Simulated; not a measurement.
# Levels of theory for the phonons of Na2WO4 (Fd-3m)

Aim: how much do the phonons of Na2WO4 (Fd-3m) hang on the functional and the potentials, and what does each cost?

Calculated with an electronic-structure code; DFT PBEsol, scalar-relativistic, plane waves, PAW; PAW set soft_1, in the first sound run; inputs show where later runs differ.

Most raw output is cut from this account.

### Step 1. The structure

It takes space group Fd-3m (No. 227, cubic). Conventional cell: a = 9.130 Å, b = 9.130 Å, c = 9.130 Å, α = 90.00°, β = 90.00°, γ = 90.00°. Na has 6 O at 2.40 Å nearest. Nearest to W lie 4 O at 1.78 Å. Nearest to O lie 1 W at 1.78 Å and 3 Na at 2.40 Å. Farther neighbours and most contacts between anions are not listed.

### Step 2. Relaxation

Harmonic phonons are second derivatives at a point where the forces vanish, and they are wanted at zero stress, so atoms and cell are relaxed first.

input.yaml reads:

```yaml
crystal:
  lattice:
    - [0.0, 4.56487, 4.56487]
    - [4.56487, 0.0, 4.56487]
    - [4.56487, 4.56487, 0.0]
  atoms:
    - { symbol: Na, position: [0.625, 0.625, 0.625] }
    - { symbol: Na, position: [0.125, 0.625, 0.625] }
    - { symbol: Na, position: [0.625, 0.625, 0.125] }
    - { symbol: Na, position: [0.625, 0.125, 0.625] }
    - { symbol: W, position: [0.0, 0.0, 0.0] }
    - { symbol: W, position: [0.25, 0.25, 0.25] }
    - { symbol: O, position: [0.887246, 0.887246, 0.887246] }
    - { symbol: O, position: [0.911738, 0.362754, 0.362754] }
    - { symbol: O, position: [0.887246, 0.887246, 0.338262] }
    - { symbol: O, position: [0.362754, 0.911738, 0.362754] }
    - { symbol: O, position: [0.338262, 0.887246, 0.887246] }
    - { symbol: O, position: [0.362754, 0.362754, 0.362754] }
    - { symbol: O, position: [0.887246, 0.338262, 0.887246] }
    - { symbol: O, position: [0.362754, 0.362754, 0.911738] }
kpoints:
  mp_grid: { grid: [4, 4, 4] }
hamiltonian:
  xc: pbesol
  pseudopotentials: { kind: paw, paw: { folder: soft_1 }, xc_functional: pbe }
scf:
  occupations: { method: gaussian, width: 0.02 }
output:
  forces: true
  stress: true
  eigenvalues: true
relax:
  adjacent_minimum: "off"
  f_tol: 0.005
  max_steps: 80
  cell: { stress_tol: 0.05 }
```

Command:

```bash
$ dft run input.yaml --threads 16 --pin off --max-ram 61440MiB --backend cuda --events-out ev --progress --plain --runs-dir out
```

Run time: 2.3 s. Hardware: 1 × NVIDIA GB200 with 16 threads of Arm Neoverse V2, shared host; peak memory 1.1 GiB.

Relaxation path:

| step | energy less that of the first step (eV) | largest force component (eV/Å) | pressure (GPa) | volume (Å³) |
| --- | --- | --- | --- | --- |
| 1 | 0.0000 | 0.1387 | 0.46 | 190.25 |
| 2 | -0.0063 | 0.0080 | -0.18 | 189.79 |
| 3 | -0.0082 | 0.0007 | -0.02 | 189.08 |
| 4 | -0.0061 | 0.0007 | -0.04 | 189.08 |

The log counts 1 steps on a newly chosen plane-wave basis, not all of them marked here; energy and pressure can jump at such steps.

The run keeps the 48 symmetry operations that it works with, so distortions that break them were not tested.

```csv
"conventional cell, symmetrised",before,after,change
a (Å),9.130,9.111,-0.2 %
b (Å),9.130,9.111,-0.2 %
c (Å),9.130,9.111,-0.2 %
volume (Å³/atom),13.59,13.51,-0.6 %
```

The relaxed structure:

```cif
data_structure
_symmetry_space_group_name_H-M 'P 1'
_symmetry_Int_Tables_number 1
_cell_length_a 6.4425
_cell_length_b 6.4425
_cell_length_c 6.4425
_cell_angle_alpha 60.000
_cell_angle_beta 60.000
_cell_angle_gamma 60.000
_cell_volume 189.08
loop_
_atom_site_label
_atom_site_type_symbol
_atom_site_fract_x
_atom_site_fract_y
_atom_site_fract_z
_atom_site_occupancy
Na1 Na 0.62500 0.62500 0.62500 1
Na2 Na 0.12500 0.62500 0.62500 1
Na3 Na 0.62500 0.62500 0.12500 1
Na4 Na 0.62500 0.12500 0.62500 1
W5 W 0.00000 0.00000 0.00000 1
W6 W 0.25000 0.25000 0.25000 1
O7 O 0.88675 0.88675 0.88675 1
O8 O 0.91024 0.36325 0.36325 1
O9 O 0.88675 0.88675 0.33976 1
O10 O 0.36325 0.91024 0.36325 1
O11 O 0.33976 0.88675 0.88675 1
O12 O 0.36325 0.36325 0.36325 1
O13 O 0.88675 0.33976 0.88675 1
O14 O 0.36325 0.36325 0.91024 1
```

Numbers from this step:

```yaml
pressure: -0.04108 GPa
gap_on_the_k_mesh: 4.975 eV
volume_per_atom: 13.51 Å³
direct_gap_on_mesh: 4.975 eV
```

In this step the volume went from 13.59 to 13.51 Å³/atom.

### Step 3. Relaxing to small forces for the phonons

Phonons need a cell at rest on their own settings, so the relaxation is repeated with tight tolerances on forces and stress, using the mesh and the filling of the phonon run that follows.

input.yaml reads:

```yaml
crystal:
  lattice:
    - [0.0, 4.5555647008, 4.5555647008]
    - [4.5555647008, 0.0, 4.5555647008]
    - [4.5555647008, 4.5555647008, 0.0]
  atoms:
    - { symbol: Na, position: [0.625, 0.625, 0.625] }
    - { symbol: Na, position: [0.125, 0.625, 0.625] }
    - { symbol: Na, position: [0.625, 0.625, 0.125] }
    - { symbol: Na, position: [0.625, 0.125, 0.625] }
    - { symbol: W, position: [0.0, 0.0, 0.0] }
    - { symbol: W, position: [0.25, 0.25, 0.25] }
    - { symbol: O, position: [0.8867470427, 0.8867470427, 0.8867470427] }
    - { symbol: O, position: [0.9102411281, 0.3632529573, 0.3632529573] }
    - { symbol: O, position: [0.8867470427, 0.8867470427, 0.3397588719] }
    - { symbol: O, position: [0.3632529573, 0.9102411281, 0.3632529573] }
    - { symbol: O, position: [0.3397588719, 0.8867470427, 0.8867470427] }
    - { symbol: O, position: [0.3632529573, 0.3632529573, 0.3632529573] }
    - { symbol: O, position: [0.8867470427, 0.3397588719, 0.8867470427] }
    - { symbol: O, position: [0.3632529573, 0.3632529573, 0.9102411281] }
kpoints:
  mp_grid: { grid: [4, 4, 4] }
hamiltonian:
  xc: pbesol
  pseudopotentials: { kind: paw, paw: { folder: soft_1 }, xc_functional: pbe }
scf:
  occupations: { method: fixed }
output:
  forces: true
  stress: true
  eigenvalues: true
relax:
  adjacent_minimum: "off"
  f_tol: 0.001
  max_steps: 60
  cell: { stress_tol: 0.01 }
```

Elapsed: 2.1 s, on 1 × NVIDIA GB200 with 16 threads; peak memory 1.1 GiB.

Little changed from the start: no atom moved by 0.005 Å and no cell edge by 0.1 %.

Numbers from this step:

```yaml
pressure: -0.002122 GPa
gap_on_the_k_mesh: 4.977 eV
volume_per_atom: 13.50 Å³
direct_gap_on_mesh: 4.977 eV
```

The largest force component left is 0.033 meV/Å and the pressure is -0.002 GPa, within the tolerances set. The cell now holds 13.50 Å³/atom.

### Step 4. Phonons at this level, cutoff 420 eV, level PBEsol, PAW; PAW set soft 1

Phonons at the base level, against which the other rungs are read.

input.yaml reads:

```yaml
crystal:
  lattice:
    - [0.0, 4.5546194265, 4.5546194265]
    - [4.5546194265, 0.0, 4.5546194265]
    - [4.5546194265, 4.5546194265, 0.0]
  atoms:
    - { symbol: Na, position: [0.625, 0.625, 0.625] }
    - { symbol: Na, position: [0.125, 0.625, 0.625] }
    - { symbol: Na, position: [0.625, 0.625, 0.125] }
    - { symbol: Na, position: [0.625, 0.125, 0.625] }
    - { symbol: W, position: [0.0, 0.0, 0.0] }
    - { symbol: W, position: [0.25, 0.25, 0.25] }
    - { symbol: O, position: [0.8867284358, 0.8867284358, 0.8867284358] }
    - { symbol: O, position: [0.9101853073, 0.3632715642, 0.3632715642] }
    - { symbol: O, position: [0.8867284358, 0.8867284358, 0.3398146927] }
    - { symbol: O, position: [0.3632715642, 0.9101853073, 0.3632715642] }
    - { symbol: O, position: [0.3398146927, 0.8867284358, 0.8867284358] }
    - { symbol: O, position: [0.3632715642, 0.3632715642, 0.3632715642] }
    - { symbol: O, position: [0.8867284358, 0.3398146927, 0.8867284358] }
    - { symbol: O, position: [0.3632715642, 0.3632715642, 0.9101853073] }
kpoints:
  mp_grid: { grid: [4, 4, 4] }
hamiltonian:
  xc: pbesol
  pseudopotentials: { kind: paw, paw: { folder: soft_1 }, xc_functional: pbe }
scf:
  occupations: { method: fixed }
output:
  eigenvalues: true
phonons:
  method: dfpt
  dielectric: true
  rigid_motions: translations
  raman: true
```

It took 15 s on 1 × NVIDIA GB200 with 16 threads; peak memory 2.7 GiB.

Numbers from this step:

| Quantity | Value |
| --- | --- |
| sum-rule residual before enforcement | 5.84e-5 eV/Å² |
| miss of the charge sum rule | 2.04e-5 e |
| point group | m-3m |
| highest optical mode at the zone centre (no LO-TO term) | 925.0 cm⁻¹ |
| lowest optical zone-centre mode | 88.8 cm⁻¹ |
| mean high-frequency dielectric constant | 2.864 |
| largest Born charge (third of the trace) | 3.192 e |
| mean static dielectric constant | 6.102 |
| top of the zone-centre spectrum with the field | 925.0 cm⁻¹ |

Without the LO-TO term. Patterns of degenerate modes are one choice out of their space. The modes at Γ (shares of kinetic energy by element, %); the lowest 24 and highest 6 of 42:

```
mode  frequency (cm⁻¹)  symmetry  Na %  W %  O %
   1               0.0  acoustic    16   63   22
   2               0.0  acoustic    16   63   22
   3               0.0  acoustic    16   63   22
   4              88.8       T2g     0   82   18
   5              88.8       T2g     0   82   18
   6              88.8       T2g     0   82   18
   7             120.3       T2u    74    0   26
   8             120.3       T2u    74    0   26
   9             120.3       T2u    74    0   26
  10             162.1       T1u    81   16    4
  11             162.1       T1u    81   16    4
  12             162.1       T1u    81   16    4
  13             165.3       T1g     0    0  100
  14             165.3       T1g     0    0  100
  15             165.3       T1g     0    0  100
  16             195.2        Eu    99    0    1
  17             195.2        Eu    99    0    1
  18             218.9       T1u    96    2    2
  19             218.9       T1u    96    2    2
  20             218.9       T1u    96    2    2
  21             230.4       T2u    26    0   74
  22             230.4       T2u    26    0   74
  23             230.4       T2u    26    0   74
  24             277.5       A2u   100    0    0
  37             805.4       T2g     0   12   88
  38             820.2       T1u     0   12   88
  39             820.2       T1u     0   12   88
  40             820.2       T1u     0   12   88
  41             920.3       A2u     0    0  100
  42             925.0       A1g     0    0  100
```

Displacements in mode 5 (88.8 cm⁻¹), the largest set to 1:
```
Na1  0.00  0.00  0.00
Na2  0.00  0.00  0.00
Na3  0.00  0.00  0.00
Na4  0.00  0.00  0.00
W5  -0.40 -1.00 -0.20
W6   0.40  1.00  0.20
O7  -0.47 -0.86 -0.35
O8   0.15  0.75  0.24
O9  -0.42 -0.80  0.03
O10  0.20  0.69  0.08
O11 -0.15 -0.75 -0.24
O12  0.47  0.86  0.35
O13 -0.20 -0.69 -0.08
O14  0.42  0.80 -0.03
```

Displacements in mode 18 (218.9 cm⁻¹), the largest set to 1:
```
Na1  1.00  0.44 -0.36
Na2 -0.86  0.64 -0.16
Na3 -0.40 -0.96 -0.62
Na4  0.54 -0.76 -0.82
W5  -0.01  0.02  0.07
W6  -0.01  0.02  0.07
O7  -0.04  0.04  0.14
O8  -0.01  0.03  0.14
O9  -0.01  0.06  0.15
O10 -0.03  0.06  0.15
O11 -0.01  0.03  0.14
O12 -0.04  0.04  0.14
O13 -0.03  0.06  0.15
O14 -0.01  0.06  0.15
```

Optical modes at the zone centre, without and with the macroscopic field of the longitudinal modes; each column is sorted by frequency, so a row need not hold one and the same mode. Modes with and without the field, by row:

```csv
rank among optical modes,no field (cm⁻¹),"q along (1, 0, 0) (cm⁻¹)"
1,88.8,88.8
2,88.8,88.8
3,88.8,88.8
4,120.3,120.3
5,120.3,120.3
6,120.3,120.3
7,162.1,162.1
8,162.1,162.1
9,162.1,165.3
10,165.3,165.3
11,165.3,165.3
12,165.3,172.7
13,195.2,195.2
14,195.2,195.2
15,218.9,218.9
16,218.9,218.9
17,218.9,230.4
18,230.4,230.4
19,230.4,230.4
20,230.4,241.5
21,277.5,277.5
22,288.5,288.5
23,288.5,288.5
24,288.5,306.8
25,306.8,306.8
26,306.8,331
27,364.4,364.4
28,364.4,364.4
29,364.4,364.4
30,371.4,371.4
31,371.4,371.4
32,805.4,805.4
33,805.4,805.4
34,805.4,805.4
35,820.2,820.2
36,820.2,820.2
37,820.2,887.6
38,920.3,920.3
39,925,925
```

High-frequency dielectric tensor:

```
2.86 0.00 0.00
0.00 2.86 0.00
0.00 0.00 2.86
```

Born charge (rows field, columns displacement) (e), principal values of the symmetric part by kind of site:

```csv
atom,atoms with these values,low,middle,high,mean
Na1,4,0.78,1.48,1.48,1.24
W5,2,3.19,3.19,3.19,3.19
O7,8,-2.52,-0.87,-0.87,-1.42
```

In full for O7:

```
-1.42 -0.55 -0.55
-0.55 -1.42 -0.55
-0.55 -0.55 -1.42
```

Transverse modes. Lines of the infrared spectrum (strongest = 100):

```csv
position (cm⁻¹),label,relative intensity
89,T2g,0.0
120,T2u,0.0
162,T1u,8.4
165,T1g,0.0
195,Eu,0.0
219,T1u,17
230,T2u,0.0
278,A2u,0.0
288,T1u,19
307,Eg,0.0
364,T2g,0.0
371,Eu,0.0
805,T2g,0.0
820,T1u,100
920,A2u,0.0
925,A1g,0.0
```

Activity x (w_L - w)^4 (n + 1)/w, 532 nm, 300 K; modes without the macroscopic field alone. Raman lines, with heights relative to the strongest:

```csv
position (cm⁻¹),label,relative intensity
89,T2g,21
120,T2u,0.0
162,T1u,0.0
165,T1g,0.0
195,Eu,0.0
219,T1u,0.0
230,T2u,0.0
278,A2u,0.0
288,T1u,0.0
307,Eg,74
364,T2g,1.6
371,Eu,0.0
805,T2g,19
820,T1u,0.0
920,A2u,0.0
925,A1g,100
```

Acoustic zeros apart, the lowest mode solved is real, 88.8 cm⁻¹.

### Step 5. Relaxation at the next level, cutoff 420 eV, level LDA, PAW; PAW set soft 1

LDA is the simplest rung. It overbinds, so a smaller cell is to be expected. The cell is relaxed at this level first, starting from the base cell; the level goes from PBEsol, PAW; PAW set soft_1 to LDA, PAW; PAW set soft_1.

This step: DFT LDA, scalar-relativistic, plane waves, PAW; PAW set soft_1.

Changes to input.yaml since step 4:

```diff
@@ -23,3 +23,3 @@
 hamiltonian:
-  xc: pbesol
+  xc: lda
   pseudopotentials: { kind: paw, paw: { folder: soft_1 }, xc_functional: pbe }
@@ -28,7 +28,9 @@
 output:
+  forces: true
+  stress: true
   eigenvalues: true
-phonons:
-  method: dfpt
-  dielectric: true
-  rigid_motions: translations
-  raman: true
+relax:
+  adjacent_minimum: "off"
+  f_tol: 0.001
+  max_steps: 60
+  cell: { stress_tol: 0.01 }
```

Elapsed: 3.7 s, on 1 × NVIDIA GB200 with 16 threads; peak memory 1.1 GiB; 11 s of CPU time.

Step by step:

| step | energy less that of the first step (eV) | largest force component (eV/Å) | pressure (GPa) | volume (Å³) |
| --- | --- | --- | --- | --- |
| 1 | 0.0000 | 0.1296 | -4.20 | 188.97 |
| 2 | -0.1169 | 0.0868 | -0.94 | 182.68 |
| 3 | -0.1504 | 0.0053 | 0.17 | 178.10 |
| 4 | -0.1492 | 0.0002 | -0.01 | 178.64 |
| 5 | -0.1493 | 0.0001 | 0.00 | 178.62 |
| 6 | -0.1267 | 0.0001 | -0.21 | 178.62 |
| 7 | -0.1287 | 0.0000 | 0.00 | 178.08 |
| 8 | -0.1282 | 0.0000 | -0.01 | 178.08 |

The log counts 2 steps on a newly chosen plane-wave basis, not all of them marked here; energy and pressure can jump at such steps.

The run keeps the 48 symmetry operations that it works with, so distortions that break them were not tested.

```csv
"conventional cell, symmetrised",before,after,change
a (Å),9.109,8.931,-2.0 %
b (Å),9.109,8.931,-2.0 %
c (Å),9.109,8.931,-2.0 %
volume (Å³/atom),13.50,12.72,-5.8 %
```

The atoms that moved most (Å, as changes of fractional coordinates times the final cell):

| atom | dx | dy | dz | length |
| --- | --- | --- | --- | --- |
| O11 | -0.015 | 0.015 | 0.015 | 0.025 |
| O13 | 0.015 | -0.015 | 0.015 | 0.025 |
| O9 | 0.015 | 0.015 | -0.015 | 0.025 |
| O8 | 0.015 | -0.015 | -0.015 | 0.025 |
| O10 | -0.015 | 0.015 | -0.015 | 0.025 |
| O14 | -0.015 | -0.015 | 0.015 | 0.025 |
| O7 | -0.015 | -0.015 | -0.015 | 0.025 |
| O12 | 0.015 | 0.015 | 0.015 | 0.025 |

Numbers from this step:

```
pressure           : -0.005859 GPa
gap on the k-mesh  : 5.108 eV
volume per atom    : 12.72 Å³
direct gap on mesh : 5.108 eV
```

The volume is 12.72 Å³/atom, -5.8 % against the base level.

### Step 6. Phonons at this level, cutoff 420 eV, level LDA, PAW; PAW set soft 1

Phonons at this level's own cell.

input.yaml reads:

```yaml
crystal:
  lattice:
    - [0.0, 4.4653981387, 4.4653981387]
    - [4.4653981387, 0.0, 4.4653981387]
    - [4.4653981387, 4.4653981387, 0.0]
  atoms:
    - { symbol: Na, position: [0.625, 0.625, 0.625] }
    - { symbol: Na, position: [0.125, 0.625, 0.625] }
    - { symbol: Na, position: [0.625, 0.625, 0.125] }
    - { symbol: Na, position: [0.625, 0.125, 0.625] }
    - { symbol: W, position: [0.0, 0.0, 0.0] }
    - { symbol: W, position: [0.25, 0.25, 0.25] }
    - { symbol: O, position: [0.8850872467, 0.8850872467, 0.8850872467] }
    - { symbol: O, position: [0.9052617401, 0.3649127533, 0.3649127533] }
    - { symbol: O, position: [0.8850872467, 0.8850872467, 0.3447382599] }
    - { symbol: O, position: [0.3649127533, 0.9052617401, 0.3649127533] }
    - { symbol: O, position: [0.3447382599, 0.8850872467, 0.8850872467] }
    - { symbol: O, position: [0.3649127533, 0.3649127533, 0.3649127533] }
    - { symbol: O, position: [0.8850872467, 0.3447382599, 0.8850872467] }
    - { symbol: O, position: [0.3649127533, 0.3649127533, 0.9052617401] }
kpoints:
  mp_grid: { grid: [4, 4, 4] }
hamiltonian:
  xc: lda
  pseudopotentials: { kind: paw, paw: { folder: soft_1 }, xc_functional: pbe }
scf:
  occupations: { method: fixed }
output:
  eigenvalues: true
phonons:
  method: dfpt
  dielectric: true
  rigid_motions: translations
  raman: true
```

Elapsed: 14 s, on 1 × NVIDIA GB200 with 16 threads; peak memory 2.6 GiB.

Without the LO-TO term. Patterns of degenerate modes are one choice out of their space. The modes at Γ (shares of kinetic energy by element, %); the lowest 24 and highest 6 of 42:

```csv
mode,frequency (cm⁻¹),symmetry,Na %,W %,O %
1,0.0,acoustic,16,63,22
2,0.0,acoustic,16,63,22
3,0.0,acoustic,16,63,22
4,96.5,T2g,0,83,17
5,96.5,T2g,0,83,17
6,96.5,T2g,0,83,17
7,129.1,T2u,66,0,34
8,129.1,T2u,66,0,34
9,129.1,T2u,66,0,34
10,174.2,T1u,76,17,7
11,174.2,T1u,76,17,7
12,174.2,T1u,76,17,7
13,177.5,T1g,0,0,100
14,177.5,T1g,0,0,100
15,177.5,T1g,0,0,100
16,215.8,Eu,98,0,2
17,215.8,Eu,98,0,2
18,240.9,T1u,95,2,3
19,240.9,T1u,95,2,3
20,240.9,T1u,95,2,3
21,254.6,T2u,34,0,66
22,254.6,T2u,34,0,66
23,254.6,T2u,34,0,66
24,292.3,A2u,100,0,0
37,825.6,T2g,0,12,88
38,839.7,T1u,0,12,88
39,839.7,T1u,0,12,88
40,839.7,T1u,0,12,88
41,938.3,A2u,0,0,100
42,943.0,A1g,0,0,100
```

The highest optical mode at the zone centre (no LO-TO term) is 943.0 cm⁻¹, +18.0 cm⁻¹ against the base run, at a volume -5.8 % from the base. Acoustic zeros apart, the lowest mode solved is real, 96.5 cm⁻¹.

[end of part 1 of 2]

[Logs are printed without paths, hosts, clocks, repeated set-up lines and the standing remarks that a program may print on its own settings, such as how far it seeks lower states.]

[Hosts, paths, dates, database ids (printed as entryN), source tags and the programs' standing remarks are cut or masked in the printed files.]
